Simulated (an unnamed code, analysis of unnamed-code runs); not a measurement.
## N_i (4-fold void) (−2) in a 54-atom cell of GaN (F-43m)

Wanted: the geometry of N_i (4-fold void) at charge −2 in GaN (F-43m), and the states that it brings. We take a cell of 54 host atoms with 1 N put in.

Calculated with the unnamed code; plane-wave PAW DFT, PBE; relaxation and single points of a defect supercell at fixed charge in a uniform background.

### Step 1. The structure

The cell holds 55 atoms: 27 Ga and 28 N. Cell: a = 9.650 Å, b = 9.650 Å, c = 9.650 Å, α = 60.0°, β = 60.0°, γ = 60.0°. It derives from GaN (space group F-43m). Nearest the centre at fractional (0.167, 0.833, 0.833): N55 at 0.00 Å, N18 at 1.97 Å, N36 at 1.97 Å, N6 at 1.97 Å, N14 at 1.97 Å, Ga35 at 2.27 Å, Ga23 at 2.27 Å, Ga13 at 2.27 Å. The cell carries charge −2.

Coordinates:

```xyz
55
Lattice="0.0000 6.8233 6.8233 6.8233 0.0000 6.8233 6.8233 6.8233 0.0000" Properties=species:S:1:pos:R:3 pbc="T T T"
Ga    0.0000    0.0000    0.0000
N     1.1372    1.1372    1.1372
Ga    2.2744    2.2744    0.0000
N     3.4116    3.4116    1.1372
Ga    4.5488    4.5488    0.0000
N     5.6861    5.6861    1.1372
Ga    2.2744    0.0000    2.2744
N     3.4116    1.1372    3.4116
Ga    4.5488    2.2744    2.2744
N     5.6861    3.4116    3.4116
Ga    6.8233    4.5488    2.2744
N     7.9605    5.6861    3.4116
Ga    4.5488    0.0000    4.5488
N     5.6861    1.1372    5.6861
Ga    6.8233    2.2744    4.5488
N     7.9605    3.4116    5.6861
Ga    9.0977    4.5488    4.5488
N    10.2349    5.6861    5.6861
Ga    0.0000    2.2744    2.2744
N     1.1372    3.4116    3.4116
Ga    2.2744    4.5488    2.2744
N     3.4116    5.6861    3.4116
Ga    4.5488    6.8233    2.2744
N     5.6861    7.9605    3.4116
Ga    2.2744    2.2744    4.5488
N     3.4116    3.4116    5.6861
Ga    4.5488    4.5488    4.5488
N     5.6861    5.6861    5.6861
Ga    6.8233    6.8233    4.5488
N     7.9605    7.9605    5.6861
Ga    4.5488    2.2744    6.8233
N     5.6861    3.4116    7.9605
Ga    6.8233    4.5488    6.8233
N     7.9605    5.6861    7.9605
Ga    9.0977    6.8233    6.8233
N    10.2349    7.9605    7.9605
Ga    0.0000    4.5488    4.5488
N     1.1372    5.6861    5.6861
Ga    2.2744    6.8233    4.5488
N     3.4116    7.9605    5.6861
Ga    4.5488    9.0977    4.5488
N     5.6861   10.2349    5.6861
Ga    2.2744    4.5488    6.8233
N     3.4116    5.6861    7.9605
Ga    4.5488    6.8233    6.8233
N     5.6861    7.9605    7.9605
Ga    6.8233    9.0977    6.8233
N     7.9605   10.2349    7.9605
Ga    4.5488    4.5488    9.0977
N     5.6861    5.6861   10.2349
Ga    6.8233    6.8233    9.0977
N     7.9605    7.9605   10.2349
Ga    9.0977    9.0977    9.0977
N    10.2349   10.2349   10.2349
N    11.3721    6.8233    6.8233
```

The host's dielectric constants go in as inputs: 6.00 for the electrons alone, 10.56 with the ions, computed on the host (DFPT, PBEsol, on the r2SCAN cell), and a cell off the functional's own equilibrium shifts the ionic part.

The cell's shortest repeat is 9.6 Å.

Spin is on, and the cell's moment is fixed at 1 μB.

### Step 2. Relaxation, PBE

Random displacements of about 0.05 Å break the site symmetry at the start, so that the relaxation can reach a distorted minimum if there is one. Forces are taken at the zone centre alone. The cell holds 2 electrons more than the neutral one, with a uniform background that keeps it neutral on the whole. The electron count is odd, so at least one spin is unpaired; this run locks the moment at 1 μB.

Input file qm2_M1.relax_smeared/input.yaml:

```yaml
crystal:
  lattice:
    - [0.0, 2.27442012, 2.27442012]
    - [2.27442012, 0.0, 2.27442012]
    - [2.27442012, 2.27442012, 0.0]
  atoms:
    - { symbol: Ga, position: [0.0, 0.0, 0.0] }
    - { symbol: "N", position: [0.25, 0.25, 0.25] }
  supercell: [3, 3, 3]
  defects:
    - { interstitial: { symbol: "N", position: [0.166667, 0.833333, 0.833333] } }
total_charge: -2
basis:
  ecutwfc: 420
  xc_grid: 2
hamiltonian:
  xc: pbe
  pseudopotentials: { kind: paw, paw: { folder: soft_1 } }
kpoints:
  mp_grid: { grid: [1, 1, 1] }
magnetization:
  spin_polarized: true
  initial_magnetization: 1
  spin_locking: { lock_magnetization: hard }
scf:
  occupations: { method: fermi_dirac, width: 0.01 }
  max_iter: 80
output:
  forces: true
  charged_corrections: { epsilon: 6.0, static_epsilon: 10.56 }
relax:
  f_tol: 0.01
  max_steps: 80
  random_displacement: { amplitude: 0.05, seed: 8178 }
checkpoint:
  write: "../qm2_M1.relax_smeared.run"
  compress: false
  write_wavefunctions: true
  write_every: 100000
```

The run is started by

```
$ dft run input.yaml --threads 4 --pin off --max-ram 11304MiB --backend cpu --events-out ev --progress --plain --runs-dir out
```

Numbers of over 12 decimals in the logs are rounded to 6 here.

What it wrote:

```text
[... repeated set-up lines and file paths are left out, and long positions are rounded to six places ...]
Engine: dft, aarch64-unknown-linux-gnu
Pseudopotentials: kind: paw
Pseudopotential: Ga, paw, valence charge 13, recommended cutoff 420 eV (normal), soft_1/Ga.paw
Pseudopotential: N, paw, valence charge 5, recommended cutoff 420 eV (normal), soft_1/N.paw
Functional definition: PBE
  parameter kappa = 0.804
  parameter beta = 0.066725
  exchange = pbe_x(kappa = kappa, mu = beta*pi^2/3)
  correlation = pbe_c(beta = beta)
Crystal: 55 atoms, lattice volume = 635.339 Å³
Basis set: ecut = 420 eV, 12387 PW (Γ), exchange–correlation on 144×144×144 points (8 copies of the dense FFT grid, shifted against one another)
Bands: 302, of which v1, the nominal top of the filled ones, is band 247 counted from 1 (246 counted from 0)
Symmetry: 1 space group operations
k-points: 1
Non-local potential: Ga, projectors of the file, l = 0: 2, l = 1: 2, l = 2: 3, l = 3: 1
Non-local potential: N, projectors of the file, l = 0: 2, l = 1: 2, l = 2: 1
PAW form: soft (Blöchl's): semilocal exchange-correlation on the pseudo side does not see the compensation charge
PAW one-centre angular grid: Ga, 590 points (default); XC on 64 Gauss nodes
PAW one-centre angular grid: N, 110 points (default); XC on 64 Gauss nodes
Initial density: superposition of atomic densities (chi_scale 0.1, normalization cell, long waves kept (reshape's long-wave potential 0.22 eV rms))
Starting moments: Σ|m| = 1 μB on 55 of 55 sites
Initial wavefunctions: pseudopotential atomic-orbital guess
Functional: x = pbe(κ = 0.804, μ = 0.219515), c = pbe(β = 0.066725)
SCF iter   1: F=—  HF=-112894.801730 eV  |F-HF|=—  |Δ(HF+E_count)|=         —  Δρ=5.45e-2 (↑5.16e-2 ↓5.45e-2)  dr2=7.41e1  dr2_m=2.71e-1  M=1.000 μB ∫|m|=1.047 μB  β_m=0.30  ethr=3.10e-3  ⟨swp⟩=6.0  Hψ=2002  notcnv=0  defer=2
preconditioner: auto → Resta (q_TF=auto, 2.615 Å⁻¹)  ε∞=5.1  [insulator: Δε(μ)=0.114 eV  Ē_g=16.135 eV  σ=0.010 eV  W_gap=0.99  n_scr=180 (ndim 8)  ℏωp=32.7 eV  f_vac=0.000  D(μ)=0.67/eV (n_scr^D=0)  ε∞_Penn≈5.1]
spin=Collinear: Resta preconditioning applied to the charge; magnetization (m = ρ↑ − ρ↓) channel mixes plain (no charge-response kernel on spin).
SCF iter   2: F=—  HF=-112880.949890 eV  |F-HF|=—  |Δ(HF+E_count)|=    1.39e1  Δρ=3.21e-2 (↑3.10e-2 ↓3.21e-2)  dr2=2.13e1  dr2_m=1.92e-1  M=1.000 μB ∫|m|=1.054 μB  β_m=0.46  ethr=3.10e-3  ⟨swp⟩=2.0  Hψ=860  notcnv=0  defer=87
SCF iter   3: F=—  HF=-112876.859605 eV  |F-HF|=—  |Δ(HF+E_count)|=    4.09e0  Δρ=1.28e-2 (↑1.28e-2 ↓1.25e-2)  dr2=2.50e0  dr2_m=5.80e-2  M=1.000 μB ∫|m|=1.269 μB  β_m=0.58  ethr=3.10e-3  ⟨swp⟩=2.5  Hψ=880  notcnv=0  defer=86
SCF iter   4: F=—  HF=-112876.807626 eV  |F-HF|=—  |Δ(HF+E_count)|=   5.20e-2  Δρ=8.45e-3 (↑6.20e-3 ↓8.45e-3)  dr2=9.58e-1  dr2_m=6.74e-2  M=1.000 μB ∫|m|=1.548 μB  β_m=0.57  ethr=5.07e-4  ⟨swp⟩=3.0  Hψ=1054  notcnv=0  defer=86
SCF iter   5: F=—  HF=-112876.821182 eV  |F-HF|=—  |Δ(HF+E_count)|=   1.36e-2  Δρ=6.57e-3 (↑6.11e-3 ↓6.57e-3)  dr2=3.00e-1  dr2_m=1.14e-1  M=1.000 μB ∫|m|=1.986 μB  β_m=0.79  ethr=1.94e-4  ⟨swp⟩=2.5  Hψ=1209  notcnv=0  defer=93
SCF iter   6: F=—  HF=-112876.891887 eV  |F-HF|=—  |Δ(HF+E_count)|=   7.07e-2  Δρ=1.91e-3 (↑1.87e-3 ↓1.91e-3)  dr2=5.72e-2  dr2_m=7.61e-3  M=1.000 μB ∫|m|=1.972 μB  β_m=0.81  ethr=6.08e-5  ⟨swp⟩=3.5  Hψ=1040  notcnv=0  defer=93
SCF iter   7: F=—  HF=-112876.907304 eV  |F-HF|=—  |Δ(HF+E_count)|=   1.54e-2  Δρ=8.61e-4 (↑8.49e-4 ↓8.61e-4)  dr2=1.37e-2  dr2_m=2.89e-4  M=1.000 μB ∫|m|=2.055 μB  β_m=0.72  ethr=1.16e-5  ⟨swp⟩=3.5  Hψ=1040  notcnv=0  defer=93
SCF iter   8: F=—  HF=-112876.904847 eV  |F-HF|=—  |Δ(HF+E_count)|=   2.46e-3  Δρ=7.17e-4 (↑4.22e-4 ↓7.17e-4)  dr2=3.41e-3  dr2_m=5.67e-4  M=1.000 μB ∫|m|=2.053 μB  β_m=0.75  ethr=2.77e-6  ⟨swp⟩=2.5  Hψ=1117  notcnv=0  defer=95
SCF iter   9: F=—  HF=-112876.904856 eV  |F-HF|=—  |Δ(HF+E_count)|=   8.48e-6  Δρ=2.01e-4 (↑1.12e-4 ↓2.01e-4)  dr2=2.70e-4  dr2_m=4.87e-5  M=1.000 μB ∫|m|=2.049 μB  β_m=0.86  ethr=6.91e-7  ⟨swp⟩=2.0  Hψ=1094  notcnv=0  defer=96
SCF iter  10: F=—  HF=-112876.905448 eV  |F-HF|=—  |Δ(HF+E_count)|=   5.92e-4  Δρ=1.04e-4 (↑7.77e-5 ↓1.04e-4)  dr2=7.68e-5  dr2_m=3.18e-5  M=1.000 μB ∫|m|=2.050 μB  β_m=0.93  ethr=5.48e-8  ⟨swp⟩=2.0  Hψ=995  notcnv=0  defer=96
SCF iter  11: F=—  HF=-112876.905497 eV  |F-HF|=—  |Δ(HF+E_count)|=   4.89e-5  Δρ=8.41e-5 (↑8.41e-5 ↓6.14e-5)  dr2=4.15e-5  dr2_m=2.08e-5  M=1.000 μB ∫|m|=2.050 μB  β_m=0.96  ethr=1.56e-8  ⟨swp⟩=2.5  Hψ=996  notcnv=0  defer=96
SCF iter  12: F=—  HF=-112876.905530 eV  |F-HF|=—  |Δ(HF+E_count)|=   3.30e-5  Δρ=7.78e-5 (↑7.78e-5 ↓3.33e-5)  dr2=1.73e-5  dr2_m=1.43e-5  M=1.000 μB ∫|m|=2.050 μB  β_m=0.98  ethr=8.42e-9  ⟨swp⟩=3.0  Hψ=997  notcnv=0  defer=96
SCF iter  13: F=—  HF=-112876.905577 eV  |F-HF|=—  |Δ(HF+E_count)|=   4.72e-5  Δρ=4.00e-5 (↑4.00e-5 ↓2.05e-5)  dr2=1.43e-5  dr2_m=2.24e-6  M=1.000 μB ∫|m|=2.051 μB  β_m=0.98  ethr=3.50e-9  ⟨swp⟩=3.0  Hψ=1167  notcnv=0  defer=96
SCF iter  14: F=—  HF=-112876.905585 eV  |F-HF|=—  |Δ(HF+E_count)|=   7.73e-6  Δρ=1.62e-5 (↑1.62e-5 ↓1.48e-5)  dr2=6.39e-6  dr2_m=4.38e-8  M=1.000 μB ∫|m|=2.052 μB  β_m=0.85  ethr=2.90e-9  ⟨swp⟩=3.0  Hψ=1161  notcnv=0  defer=96
SCF iter  15: F=-112876.905583 eV  HF=-112876.905584 eV  |F-HF|=9.17e-7  |Δ(HF+E_count)|=   8.21e-7  Δρ=6.74e-6 (↑6.59e-6 ↓6.74e-6)  dr2=9.64e-7  dr2_m=2.88e-8  M=1.000 μB ∫|m|=2.052 μB  ethr=5.07e-10  ⟨swp⟩=2.0  Hψ=2053  notcnv=0
SCF 1 converged in 15 iterations: F = -112876.905583 eV  dr2 = 9.64e-7
  greatest PAW one-centre occupation: 0.996 electrons in one spin orbital (limit 2), on the Ga atom at site 34 (counted from 0), in its partial waves of l = 2
relax step   1: F+E_penalty+E_count = -112876.90558311 eV  Δ(F+E_penalty+E_count) = +0.000e0 eV  max|allowed force component| = 2.063e0 eV/Å  Δτ_max = 0.0000 Å  (15 SCF iters, dr2 threshold 2.50e-6 eV, accepted)
[... the SCF cycles and remarks between the steps are left out from here to the last step ...]
relax step   2: F+E_penalty+E_count = -112878.73731385 eV  Δ(F+E_penalty+E_count) = -1.832e0 eV  max|allowed force component| = 2.797e0 eV/Å  Δτ_max = 0.1175 Å  (8 SCF iters, dr2 threshold 1.00e-4 eV, accepted)
relax step   3: F+E_penalty+E_count = -112880.01121595 eV  Δ(F+E_penalty+E_count) = -1.274e0 eV  max|allowed force component| = 2.379e0 eV/Å  Δτ_max = 0.1966 Å  (11 SCF iters, dr2 threshold 1.00e-4 eV, accepted)
[...]
relax step  24: F+E_penalty+E_count = -112883.43121866 eV  Δ(F+E_penalty+E_count) = -1.346e-6 eV  max|allowed force component| = 1.017e-1 eV/Å  Δτ_max = 0.0000 Å  (11 SCF iters, accepted)
relax step  25: F+E_penalty+E_count = -112883.43116899 eV  Δ(F+E_penalty+E_count) = +4.967e-5 eV  max|allowed force component| = 2.885e-1 eV/Å  Δτ_max = 0.0749 Å  (9 SCF iters, dr2 threshold 3.05e-6 eV, rejected (line search))
relax step  26: F+E_penalty+E_count = -112883.43432485 eV  Δ(F+E_penalty+E_count) = -3.106e-3 eV  max|allowed force component| = 1.449e-1 eV/Å  Δτ_max = 0.0368 Å  (10 SCF iters, accepted)
relax step  27: F+E_penalty+E_count = -112883.43553812 eV  Δ(F+E_penalty+E_count) = -1.213e-3 eV  max|allowed force component| = 5.697e-2 eV/Å  Δτ_max = 0.0319 Å  (5 SCF iters, dr2 threshold 2.10e-5 eV, accepted)
relax step  28: F+E_penalty+E_count = -112883.43459506 eV  Δ(F+E_penalty+E_count) = +9.431e-4 eV  max|allowed force component| = 6.754e-2 eV/Å  Δτ_max = 0.0142 Å  (6 SCF iters, dr2 threshold 5.02e-7 eV, rejected (line search))
SCF iter   1: F=—  HF=-112883.435943 eV  |F-HF|=—  |Δ(HF+E_count)|=         —  Δρ=4.86e-4 (↑4.44e-4 ↓4.86e-4)  dr2=1.78e-3  dr2_m=4.08e-5  M=1.000 μB ∫|m|=1.102 μB  β_m=0.30  ethr=3.81e-6  ⟨swp⟩=5.0  Hψ=1694  notcnv=0  defer=92
SCF iter   2: F=—  HF=-112883.435774 eV  |F-HF|=—  |Δ(HF+E_count)|=   1.69e-4  Δρ=3.42e-4 (↑3.13e-4 ↓3.42e-4)  dr2=9.08e-4  dr2_m=2.20e-5  M=1.000 μB ∫|m|=1.102 μB  β_m=0.65  ethr=3.62e-7  ⟨swp⟩=1.0  Hψ=696  notcnv=0  defer=92
SCF iter   3: F=—  HF=-112883.435694 eV  |F-HF|=—  |Δ(HF+E_count)|=   7.92e-5  Δρ=5.18e-5 (↑4.19e-5 ↓5.18e-5)  dr2=4.40e-5  dr2_m=1.15e-6  M=1.000 μB ∫|m|=1.102 μB  β_m=0.65  ethr=1.84e-7  ⟨swp⟩=2.0  Hψ=1009  notcnv=0  defer=92
SCF iter   4: F=—  HF=-112883.436117 eV  |F-HF|=—  |Δ(HF+E_count)|=   4.22e-4  Δρ=2.48e-5 (↑1.84e-5 ↓2.48e-5)  dr2=9.75e-6  dr2_m=2.72e-7  M=1.000 μB ∫|m|=1.102 μB  β_m=0.75  ethr=8.92e-9  ⟨swp⟩=2.0  Hψ=1000  notcnv=0  defer=92
SCF iter   5: F=—  HF=-112883.436117 eV  |F-HF|=—  |Δ(HF+E_count)|=   1.24e-7  Δρ=2.33e-5 (↑1.09e-5 ↓2.33e-5)  dr2=6.43e-6  dr2_m=4.29e-7  M=1.000 μB ∫|m|=1.102 μB  β_m=0.60  ethr=1.98e-9  ⟨swp⟩=2.0  Hψ=1000  notcnv=0  defer=92
SCF iter   6: F=—  HF=-112883.436116 eV  |F-HF|=—  |Δ(HF+E_count)|=   9.20e-7  Δρ=2.85e-6 (↑2.43e-6 ↓2.85e-6)  dr2=1.39e-7  dr2_m=3.85e-9  M=1.000 μB ∫|m|=1.102 μB  β_m=0.72  ethr=1.30e-9  ⟨swp⟩=2.0  Hψ=1000  notcnv=0  defer=92
SCF iter   7: F=-112883.436116 eV  HF=-112883.436116 eV  |F-HF|=9.87e-9  |Δ(HF+E_count)|=   6.98e-8  Δρ=1.28e-6 (↑9.85e-7 ↓1.28e-6)  dr2=2.48e-8  dr2_m=9.42e-10  M=1.000 μB ∫|m|=1.102 μB  ethr=2.03e-11  ⟨swp⟩=3.0  Hψ=1598  notcnv=0
SCF 29 converged in 7 iterations: F = -112883.436116 eV  dr2 = 2.48e-8
relax step  29: F+E_penalty+E_count = -112883.43611611 eV  Δ(F+E_penalty+E_count) = -5.780e-4 eV  max|allowed force component| = 6.352e-3 eV/Å  Δτ_max = 0.0061 Å  (7 SCF iters, accepted)
NSCF: frozen V_eff on 1 k-points
the band table was solved once a step of the walk had ended and its energy, with any forces and stress, was formed, with the checks that follow a solve (2226 applications of the Hamiltonian). They found nothing against the state; [...]
SCF converged after 7 iterations
Stability checked in part: among states of this total moment the steps that led to this state did not find it unstable. No probe was made; neither looks for a lower state of another moment (fixed_total_moment; see scf.lower_state_search)
Magnetization: 1.0000 μB (247.0000 up, 246.0000 down)
Absolute magnetization: 1.1005 μB (∫|ρ↑−ρ↓|, with the PAW one-centre terms)
Spin contamination: 0.0033 ħ² per cell (⟨S²⟩ above its minimum at these occupations)
Per-site moments (μB) at R_I (Å): [(-8.379813082685079e-5, 0.811109), (0.000778317, 0.811230), (-0.000114906, 0.811068), [... 52 left out ...]
Free energy (F): -112883.436116 eV
Harris-Foulkes:  -112883.436116 eV  (|F-HF|=9.87e-9)
Internal energy: -112883.436065 eV  (E = F + TS)
E sigma→0 (E₀):  -112883.436090 eV
Entropy (-TS):   -0.000052 eV (-0.001 meV/atom)
Fermi energy:    11.079065 (↑ 12.111345, ↓ 11.077238) eV
--- Per-component energies (eV) ---
  E_band       = -230.096735
  E_kinetic    = 6678.378573
  E_local      = -38908.033047  (includes V_loc(G=0)·N_el)
  E_nonlocal   = -1437.350081
  E_hartree    = 24434.308172
  E_xc         = -3382.870021
  E_vxc        = -3637.427730  (∫ρ·V_xc dr)
  E_paw        = -57493.015268  (= ΣΔE_a)
  E_vpaw       = -11794.302943  (= ΣTr[D̂ρ^β])
  E_aug_tail   = 0.020925  (compensation charges beyond the density's cutoff)
  E_ewald      = -42774.875319
  E_smearing   = -0.000052  (= −TS)
  E_closure    = 0.000000  (closes the sum)
  E_deformation_potential = -35.323977  (in the stress; not in F)
  Σ components = -112883.436116   (vs F -112883.436116, Δ=0.00e0)
--- Forces (eV/Å), atoms counted from 1 ---
  atom   1  Ga    -0.00332130    -0.00313595    -0.00063146
  atom   2  N     -0.00086870    -0.00304493    -0.00189877
  [... 2 atoms left out ...]
  atom   5  Ga     0.00001098     0.00119027    -0.00368573
  atom   6  N      0.00335585     0.00237214     0.00588614
  [... 6 atoms left out ...]
  atom  13  Ga     0.00017610    -0.00075026     0.00253308
  atom  14  N     -0.00122325     0.00404107    -0.00102430
  [... 3 atoms left out ...]
  atom  18  N     -0.00127786     0.00635207     0.00168681
  [... 4 atoms left out ...]
  atom  23  Ga     0.00297228    -0.00114632    -0.00039450
  [... 7 atoms left out ...]
  atom  31  Ga     0.00050301    -0.00045486     0.00097869
  [... 3 atoms left out ...]
  atom  35  Ga     0.00427942     0.00073273    -0.00122208
  atom  36  N     -0.00339382     0.00034207     0.00011303
  [... 18 atoms left out ...]
  atom  55  N     -0.00329403    -0.00200965     0.00261398
  max |Σ_I F_I| component: 7.92e-5 eV/Å
--- Charged-cell corrections in eV (Makov–Payne, q = -2.000 e, ε = 10.560) ---
  F (periodic)     = -112883.436116  (uncorrected; the corrections below are reported, never added to it)
  E_corr1          = +0.916267  (monopole, q²α_M/2εL)
  F Makov-Payne    = -112882.519849  (F + E_corr1; no measured alignment; for a localised charge, not one spread in a band: unchecked)
  no potential alignment in this run, which stands beside a crystal: run the host's input off dft write-host-input, and read the two finished runs by dft place-levels (neither reads a slab, a wire or a sheet, whose cell leaves a vacuum)
--- Band table (eV) ---
  k-point 0 ↑: bands = ["-9.5647", "-6.2970", "-5.7591", "-5.6997", [... 294 left out ...] "18.2054", "19.1291", "19.3130", "19.3315"]
  k-point 0 ↓: bands = ["-9.1589", "-6.2919", "-5.7599", "-5.6895", [... 294 left out ...] "18.2544", "19.1336", "19.3175", "19.3448"]
--- Relaxed structure (29 steps of the walk, 23 accepted, 0 SCFs on fresh bases) ---
  F+E_penalty+E_count = -112883.43611611 eV   max|allowed force component| = 6.352e-3 eV/Å
  atoms:
    - { symbol: Ga, position: [0.001222, 0.003429, 0.004117] }
    - { symbol: N, position: [0.085017, 0.084276, 0.089292] }
    [... 2 atoms left out ...]
    - { symbol: Ga, position: [-0.007713, 0.031980, 0.668194] }
    - { symbol: N, position: [0.086876, 0.093676, 0.754773] }
    [... 6 atoms left out ...]
    - { symbol: Ga, position: [-0.019922, 0.668544, 0.031588] }
    - { symbol: N, position: [0.081868, 0.753575, 0.090283] }
    [... 3 atoms left out ...]
    - { symbol: N, position: [0.133389, 0.703378, 0.702144] }
    [... 4 atoms left out ...]
    - { symbol: Ga, position: [0.335580, 0.002265, 0.667430] }
    [... 7 atoms left out ...]
    - { symbol: Ga, position: [0.331543, 0.669208, -0.000967] }
    [... 3 atoms left out ...]
    - { symbol: Ga, position: [0.365288, 0.658946, 0.646223] }
    - { symbol: N, position: [0.416419, 0.751827, 0.748035] }
    [... 18 atoms left out ...]
    - { symbol: N, position: [0.036462, 0.800126, 0.799819] }
```

Elapsed: 6.5 min, on 4 threads of Arm Neoverse V1, shared host; peak memory 1.5 GiB; 25 min of CPU time.

The steps of the relaxation (22 of 29):

| step | energy less that of the first step (eV) | largest force component (eV/Å) |
| --- | --- | --- |
| 1 | 0.0000 | 2.0629 |
| 2 | -1.8317 | 2.7966 |
| 4 | -3.8550 | 1.3743 |
| 5 | -4.4797 | 2.4083 |
| 6 | -5.1409 | 1.5932 |
| 8 | -6.2945 | 0.7230 |
| 9 | -6.4512 | 0.4633 |
| 10 | -6.4381 | 0.3474 |
| 12 | -6.4805 | 0.1027 |
| 13 | -6.4842 | 0.2215 |
| 14 | -6.4892 | 0.1170 |
| 16 | -6.4885 | 0.6446 |
| 17 | -6.4968 | 0.1350 |
| 18 | -6.4781 | 0.3543 |
| 20 | -6.5075 | 0.2040 |
| 21 | -6.5127 | 0.1869 |
| 22 | -6.5256 | 0.1016 |
| 24 | -6.5256 | 0.1017 |
| 25 | -6.5256 | 0.2885 |
| 26 | -6.5287 | 0.1449 |
| 28 | -6.5290 | 0.0675 |
| 29 | -6.5305 | 0.0064 |

Relaxation steps 10, 16, 18, 23, 25, 28 were tried and not accepted.

The atoms that moved most (Å, from the sites as typed, ahead of the random displacement, the mean shift of all atoms taken out):

| atom | dx | dy | dz | length |
| --- | --- | --- | --- | --- |
| N55 | -0.453 | -1.115 | -1.116 | 1.641 |
| N18 | -0.642 | 0.017 | 0.023 | 0.643 |
| Ga5 | 0.231 | -0.040 | 0.165 | 0.287 |
| Ga13 | 0.231 | 0.082 | -0.124 | 0.274 |
| Ga35 | -0.190 | 0.081 | 0.165 | 0.264 |
| Ga17 | -0.190 | -0.040 | -0.123 | 0.230 |
| N6 | 0.106 | 0.059 | 0.094 | 0.153 |
| N50 | 0.105 | -0.018 | -0.053 | 0.119 |

The largest force component ends at 0.0064 eV/Å, within the tolerance of 0.01 eV/Å. The energy fell by 6.53 eV, counted from the randomly displaced start.

Neighbours of N55 at the end:

| atom | distance (Å) |
| --- | --- |
| N18 | 1.327 |
| Ga13 | 1.883 |
| Ga5 | 1.883 |
| Ga35 | 2.667 |
| Ga17 | 2.670 |
| N14 | 2.832 |
| N42 | 2.835 |
| N6 | 2.896 |
| N50 | 2.897 |

Among the atoms that came to bonding distance: N18–N55 1.33 Å (from 1.97).

(Part 1 of 2 ends here.)

[Logs are printed without paths, hosts, clocks, repeated set-up lines and the standing remarks that a program may print on its own settings, such as how far it seeks lower states.]

[Hosts, paths, dates, database ids (printed as entryN), source tags and the programs' standing remarks are cut or masked in the printed files.]

[A defect's name tells the site on which it was built; relaxed atoms can leave that site.]

[For some hosts the program warned that the k-mesh of the response run may be too coarse for force constants and the static dielectric constant; such warnings are not shown here.]
